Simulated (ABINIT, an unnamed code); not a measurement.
# MgH2O2 (C2): Bethe-Salpeter spectra with ABINIT, part 2 of 2

Wanted: excitons and ε₂ of MgH2O2 (C2).

ABINIT 10.8.3 and the unnamed code; LDA and many-body steps on it, plane waves. Known limits of the many-body steps: not at the basis limit; coarse k mesh; bindings not settled in the k mesh.

So far. Step 8 (Dielectric constant by perturbation theory): The field response gives a mean ε∞ of 2.66, which the model screening below takes as its input. Step 10 (Empty states on the mesh, 6×6×4 mesh, 29 bands): On this mesh the gap is 4.109 eV.

## Step 11: Denser, shifted k mesh (6×6×4)

This step: Bethe-Salpeter equation on LDA with a scissors shift, plane waves, norm-conserving pseudopotentials.

The input, run.abi:

```
acell 3*1.0 Angstrom
rprim 
  2.757685000000 -1.585117000000 -0.000000000000
  2.757685000000 1.585117000000 0.000000000000
  -0.421957000000 0.000000000000 4.872083000000
ntypat 3
znucl 12 1 8
natom 5
typat 1 2 2 3 3
xred 
  0.969525000000 0.030475000000 0.000000000000
  0.192992000000 0.412424000000 0.592471000000
  0.587576000000 0.807008000000 0.407529000000
  0.283862000000 0.341340000000 0.784642000000
  0.658660000000 0.716138000000 0.215358000000
pp_dirpath "pseudos"
pseudos "Mg.upf, H.upf, O.upf"
ecut 38
ngkpt 6 6 4
nshiftk 1
shiftk 0.11 0.21 0.31
kptopt 3
chksymbreak 0
istwfk *1
occopt 1
irdwfk 1
optdriver 99
bs_calctype 1
mbpt_sciss 2.898 eV
bs_loband 7
nband 14
bs_exchange_term 1
bs_coulomb_term 21
bs_coupling 0
bs_algorithm 2
bs_freq_mesh 0 13 0.1 eV
zcut 0.15 eV
ecuteps 3
ecutwfn 19
inclvkb 2
mdf_epsinf 2.66
irdden 1
bs_haydock_niter 300
bs_haydock_tol -0.02 0
indata_prefix "in"
outdata_prefix "out"
tmpdata_prefix "tmp"
```

The run is started by

```sh
$ OMP_NUM_THREADS=1 mpirun -n 4 abinit run.abi > log
```

This step gave:

```
direct gap of the transition levels : 7.007 eV
transitions in the window           : 1728
Coulomb term of one mesh cell       : 0.8394 eV
```

The ε₂ has structure finer than the step of the table below, so its rows give means over 0.25 eV, whole bins alone (the curve runs from 0 to 13 eV). Peaks (eV: height): BSE 6.000: 3.45, 6.700: 1.69, 10.100: 2.19; no electron-hole interaction 9.800: 1.17; Kohn-Sham, no shift 6.900: 1.17, 10.100: 2.09.

Mean over the three Cartesian directions of q; broadening 0.15 eV; transition window only. Limits: finite bands, cutoff and mesh; exciton not shown settled in the k mesh. The ε₂ by photon energy; means over each step:

```
photon energy (eV)      BSE  no electron-hole interaction  Kohn-Sham, no shift
              0.25   9.5e-4                        4.3e-4              0.00125
              0.50  0.00191                        8.3e-4              0.00251
              0.75  0.00290                       0.00127              0.00382
              1.00  0.00395                       0.00172              0.00521
              1.25  0.00504                       0.00217              0.00675
              1.50  0.00622                       0.00267              0.00845
              1.75  0.00751                       0.00317               0.0104
              2.00  0.00894                       0.00369               0.0127
              2.25   0.0106                       0.00425               0.0155
              2.50   0.0124                       0.00484               0.0190
              2.75   0.0145                       0.00549               0.0236
              3.00   0.0171                       0.00620               0.0303
              3.25   0.0202                       0.00699               0.0408
              3.50   0.0241                       0.00788               0.0609
              3.75   0.0290                       0.00884                0.115
              4.00   0.0355                       0.00998                0.324
              4.25   0.0445                        0.0113                0.497
              4.50   0.0575                        0.0128                0.439
              4.75   0.0778                        0.0146                0.451
              5.00    0.113                        0.0169                0.622
              5.25    0.185                        0.0197                0.862
              5.50    0.382                        0.0235                0.887
              5.75     1.23                        0.0286                0.796
              6.00     2.80                        0.0364                0.858
              6.25     1.59                        0.0495                0.904
              6.50     1.36                        0.0780                 1.06
              6.75     1.53                         0.173                 1.13
              7.00     1.18                         0.436                 1.09
              7.25    0.822                         0.493                0.985
              7.50    0.666                         0.408                0.914
              7.75    0.684                         0.512                 1.05
              8.00    0.794                         0.737                 1.32
              8.25    0.882                         0.895                 1.63
              8.50    0.893                         0.853                 1.60
              8.75    0.924                         0.803                 1.69
              9.00     1.05                         0.881                 1.73
              9.25     1.45                         0.960                 1.61
              9.50     1.28                          1.10                 1.71
              9.75     1.59                          1.14                 1.85
             10.00     2.05                          1.04                 2.05
             10.25     1.90                         0.947                 2.02
             10.50     1.75                         0.944                 1.91
             10.75     1.63                          1.14                 1.79
             11.00     1.38                          1.48                 1.79
             11.25     1.37                          1.64                 1.62
             11.50     1.39                          1.62                 1.37
             11.75     1.41                          1.73                 1.11
             12.00     1.39                          1.68                0.958
             12.25     1.28                          1.63                0.892
             12.50     1.20                          1.76                0.818
             12.75     1.08                          1.94                0.711
```

## Step 12: Empty states on the mesh, 8×8×4 mesh, 29 bands

This step: DFT, LDA, plane waves, norm-conserving pseudopotentials.

run.abi: that of step 11 with these lines changed.

```diff
@@ -18,3 +18,3 @@
 ecut 38
-ngkpt 6 6 4
+ngkpt 8 8 4
 nshiftk 1
@@ -23,23 +23,10 @@
 chksymbreak 0
+iscf -2
+irdden 1
 istwfk *1
-occopt 1
-irdwfk 1
-optdriver 99
-bs_calctype 1
-mbpt_sciss 2.898 eV
-bs_loband 7
-nband 14
-bs_exchange_term 1
-bs_coulomb_term 21
-bs_coupling 0
-bs_algorithm 2
-bs_freq_mesh 0 13 0.1 eV
-zcut 0.15 eV
-ecuteps 3
-ecutwfn 19
-inclvkb 2
-mdf_epsinf 2.66
-irdden 1
-bs_haydock_niter 300
-bs_haydock_tol -0.02 0
+nband 29
+nbdbuf 4
+tolwfr 1e-09
+nstep 60
+prtvol 0
 indata_prefix "in"
```

This step gave:

| Property | Result |
| --- | --- |
| gap | 4.088 eV |
| k of the valence top | 0.0138, 0.0263, 0.0775 |
| k of the conduction bottom | 0.0138, 0.0263, 0.0775 |
| least direct gap | 4.088 eV |
| k points computed | 256 |
| lowest point of the top converged band, above the valence top | 21.82 eV |

On this mesh the gap is 4.088 eV.

## Step 13: Denser, shifted k mesh (8×8×4)

This step: Bethe-Salpeter equation on LDA with a scissors shift, plane waves, norm-conserving pseudopotentials.

run.abi: that of step 12 with these lines changed.

```diff
@@ -23,10 +23,23 @@
 chksymbreak 0
-iscf -2
+istwfk *1
+occopt 1
+irdwfk 1
+optdriver 99
+bs_calctype 1
+mbpt_sciss 2.898 eV
+bs_loband 7
+nband 14
+bs_exchange_term 1
+bs_coulomb_term 21
+bs_coupling 0
+bs_algorithm 2
+bs_freq_mesh 0 13 0.1 eV
+zcut 0.15 eV
+ecuteps 3
+ecutwfn 19
+inclvkb 2
+mdf_epsinf 2.66
 irdden 1
-istwfk *1
-nband 29
-nbdbuf 4
-tolwfr 1e-09
-nstep 60
-prtvol 0
+bs_haydock_niter 300
+bs_haydock_tol -0.02 0
 indata_prefix "in"
```

Numbers from this step:

```
direct gap of the transition levels : 6.986 eV
transitions in the window           : 3072
Coulomb term of one mesh cell       : 0.6929 eV
```

The ε₂ has structure finer than the step of the table below, so its rows give means over 0.25 eV, whole bins alone (the curve runs from 0 to 13 eV). Peaks (eV: height): BSE 6.100: 3.72, 9.300: 1.76, 10.200: 2.03; no electron-hole interaction 12.500: 2.09; Kohn-Sham, no shift 9.600: 2.09.

Mean over the three Cartesian directions of q; broadening 0.15 eV; transition window only. Limits: finite bands, cutoff and mesh; exciton not shown settled in the k mesh. The ε₂ by photon energy; means over each step:

```
photon energy (eV)      BSE  no electron-hole interaction  Kohn-Sham, no shift
              0.25   9.5e-4                        4.3e-4              0.00120
              0.50  0.00190                        8.3e-4              0.00246
              0.75  0.00287                       0.00127              0.00376
              1.00  0.00390                       0.00171              0.00514
              1.25  0.00498                       0.00217              0.00664
              1.50  0.00614                       0.00263              0.00830
              1.75  0.00743                       0.00312               0.0102
              2.00  0.00884                       0.00365               0.0124
              2.25   0.0104                       0.00422               0.0151
              2.50   0.0122                       0.00479               0.0184
              2.75   0.0143                       0.00544               0.0227
              3.00   0.0169                       0.00616               0.0288
              3.25   0.0199                       0.00692               0.0380
              3.50   0.0236                       0.00779               0.0550
              3.75   0.0284                       0.00877               0.0981
              4.00   0.0346                       0.00987                0.247
              4.25   0.0431                        0.0111                0.376
              4.50   0.0554                        0.0126                0.485
              4.75   0.0741                        0.0144                0.636
              5.00    0.106                        0.0165                0.733
              5.25    0.167                        0.0192                0.677
              5.50    0.317                        0.0227                0.788
              5.75    0.872                        0.0275                0.898
              6.00     2.80                        0.0345                 1.01
              6.25     2.24                        0.0458                0.960
              6.50     1.50                        0.0693                0.836
              6.75     1.22                         0.143                0.931
              7.00    0.917                         0.318                 1.08
              7.25    0.879                         0.423                 1.19
              7.50    0.856                         0.527                 1.13
              7.75    0.740                         0.715                 1.07
              8.00    0.717                         0.704                 1.20
              8.25    0.705                         0.707                 1.47
              8.50    0.777                         0.838                 1.64
              8.75    0.967                         0.952                 1.62
              9.00     1.29                          1.01                 1.59
              9.25     1.63                         0.904                 1.71
              9.50     1.40                         0.849                 2.00
              9.75     1.31                         0.998                 2.05
             10.00     1.73                          1.13                 1.87
             10.25     1.92                          1.20                 1.77
             10.50     1.81                          1.08                 1.81
             10.75     1.80                          1.11                 1.92
             11.00     1.47                          1.29                 1.84
             11.25     1.38                          1.58                 1.57
             11.50     1.42                          1.64                 1.32
             11.75     1.34                          1.61                 1.20
             12.00     1.24                          1.61                 1.00
             12.25     1.22                          1.84                0.849
             12.50     1.23                          2.05                0.800
             12.75     1.16                          1.99                0.684
```

## Step 14: Window without empty bands

run.abi: that of step 13 with these lines changed.

```diff
@@ -18,6 +18,6 @@
 ecut 38
-ngkpt 8 8 4
+ngkpt 4 4 2
 nshiftk 1
-shiftk 0.11 0.21 0.31
-kptopt 3
+shiftk 0 0 0
+kptopt 1
 chksymbreak 0
@@ -29,17 +29,14 @@
 mbpt_sciss 2.898 eV
-bs_loband 7
-nband 14
+bs_loband 9
+nband 12
 bs_exchange_term 1
-bs_coulomb_term 21
+bs_coulomb_term 11
 bs_coupling 0
-bs_algorithm 2
-bs_freq_mesh 0 13 0.1 eV
+bs_algorithm 1
+bs_freq_mesh 0 10 0.1 eV
 zcut 0.15 eV
-ecuteps 3
+ecuteps 4
 ecutwfn 19
 inclvkb 2
-mdf_epsinf 2.66
-irdden 1
-bs_haydock_niter 300
-bs_haydock_tol -0.02 0
+irdscr 1
 indata_prefix "in"
```

The run stopped with an error.

The program's words: BSp%nbnds cannot be smaller than homo while BSp%nbnds = 12 and Dtset%nelect =    24.00

The fault put into this input: window without empty bands.

## Step 15: The runs together

```
                           run   mesh  transitions  broadening (eV)  direct gap (eV)  lowest state (eV)  binding (eV)  mesh cell's term (eV)  tallest peak (eV)  height
                      excitons  4×4×2          320             0.15            6.866              5.424         1.442                  1.419               5.40    3.06
    triplet (no exchange term)  4×4×2          256             0.15            6.866              5.368         1.498                  1.419                  -       -
           beyond Tamm-Dancoff  4×4×2          256             0.15            6.866              5.420         1.446                  1.419               5.40    3.02
               model screening  4×4×2          320             0.15            6.866                  -             -                  1.386               5.50    3.14
denser, shifted k mesh (6×6×4)  6×6×4         1728             0.15            7.007                  -             -                  0.839               6.00    3.45
denser, shifted k mesh (8×8×4)  8×8×4         3072             0.15            6.986                  -             -                  0.693               6.10    3.72
```

## Step 16: Results

```
excitons                       : lowest state 5.424 eV (not settled in the k mesh)
triplet (no exchange term)     : lowest state 5.368 eV (not settled in the k mesh)
beyond Tamm-Dancoff            : lowest state 5.420 eV (not settled in the k mesh)
model screening                : tallest peak 5.5 eV
denser, shifted k mesh (6×6×4) : tallest peak 6.0 eV
denser, shifted k mesh (8×8×4) : tallest peak 6.1 eV
```

What this shows: On the 4×4×2 mesh the lowest exciton lies at 5.424 eV, 1.442 eV below the direct gap; one cell of the mesh carries a screened Coulomb term of 1.42 eV by a cubic estimate, rough for this lattice, so this binding is not shown settled. Triplet (no exchange term), against «excitons (4×4×2)»: the lowest state moves by −0.056 eV (keys changed: bs_loband, bs_exchange_term and bs_freq_mesh). Triplets are dark. Beyond Tamm-Dancoff, against «excitons (4×4×2)»: the lowest state stays within 0.01 eV (keys changed: bs_loband, bs_coupling and bs_freq_mesh). Model screening, against «excitons (4×4×2)»: the tallest peak goes from 5.40 eV to 5.50 eV (keys changed: bs_coulomb_term, bs_algorithm, irdscr, mdf_epsinf, irdden, bs_haydock_niter and bs_haydock_tol). Denser, shifted k mesh (6×6×4), against «model screening (4×4×2)»: the tallest peak goes from 5.50 eV to 6.00 eV (keys changed: ngkpt, shiftk, kptopt, bs_loband, ecuteps and the band window). Denser, shifted k mesh (8×8×4), against «denser, shifted k mesh (6×6×4)»: the tallest peak goes from 6.00 eV to 6.10 eV (keys changed: ngkpt). For «beyond Tamm-Dancoff» the program prints the energy to 0.01 eV alone, so further digits and smaller shifts mean nothing. A rigid shift treats all transitions alike. In the G0W0 table the openings from the upper filled bands to the empty bands at the same k run from +2.90 to +3.08 eV (median +2.99), where the shift is +2.90 eV, so peaks stand off by such differences. Lines within a few meV of each other can be one level split by numerical noise, or distinct levels. Screening is static and electronic alone, and only transitions inside the band window count. The 4×4×2 mesh is coarse for this cell, which bears on the long-range parts of exchange and screening.

[Paths, hosts, dates, memory and timing lines, banners, echoed tables and standing remarks are left out of the program output.]

[Logs are printed without paths, hosts, clocks, repeated set-up lines and the standing remarks that a program may print on its own settings, such as how far it seeks lower states.]

[Runs of the session that timed out or met a known fault of the program may be left out.]

[Hosts, paths, dates, database ids (printed as entryN), source tags and the programs' standing remarks are cut or masked in the printed files.]

[G0W0 gaps are taken among the corrected bands and points alone; a level outside them can change the order at an edge.]

[Where the unnamed code stands beside ABINIT at settings called matched, ABINIT's density can come from a denser mesh and the files from another edition; pairs whose starting gaps differed by over 0.03 eV were left out, so agreement reads better than it is.]
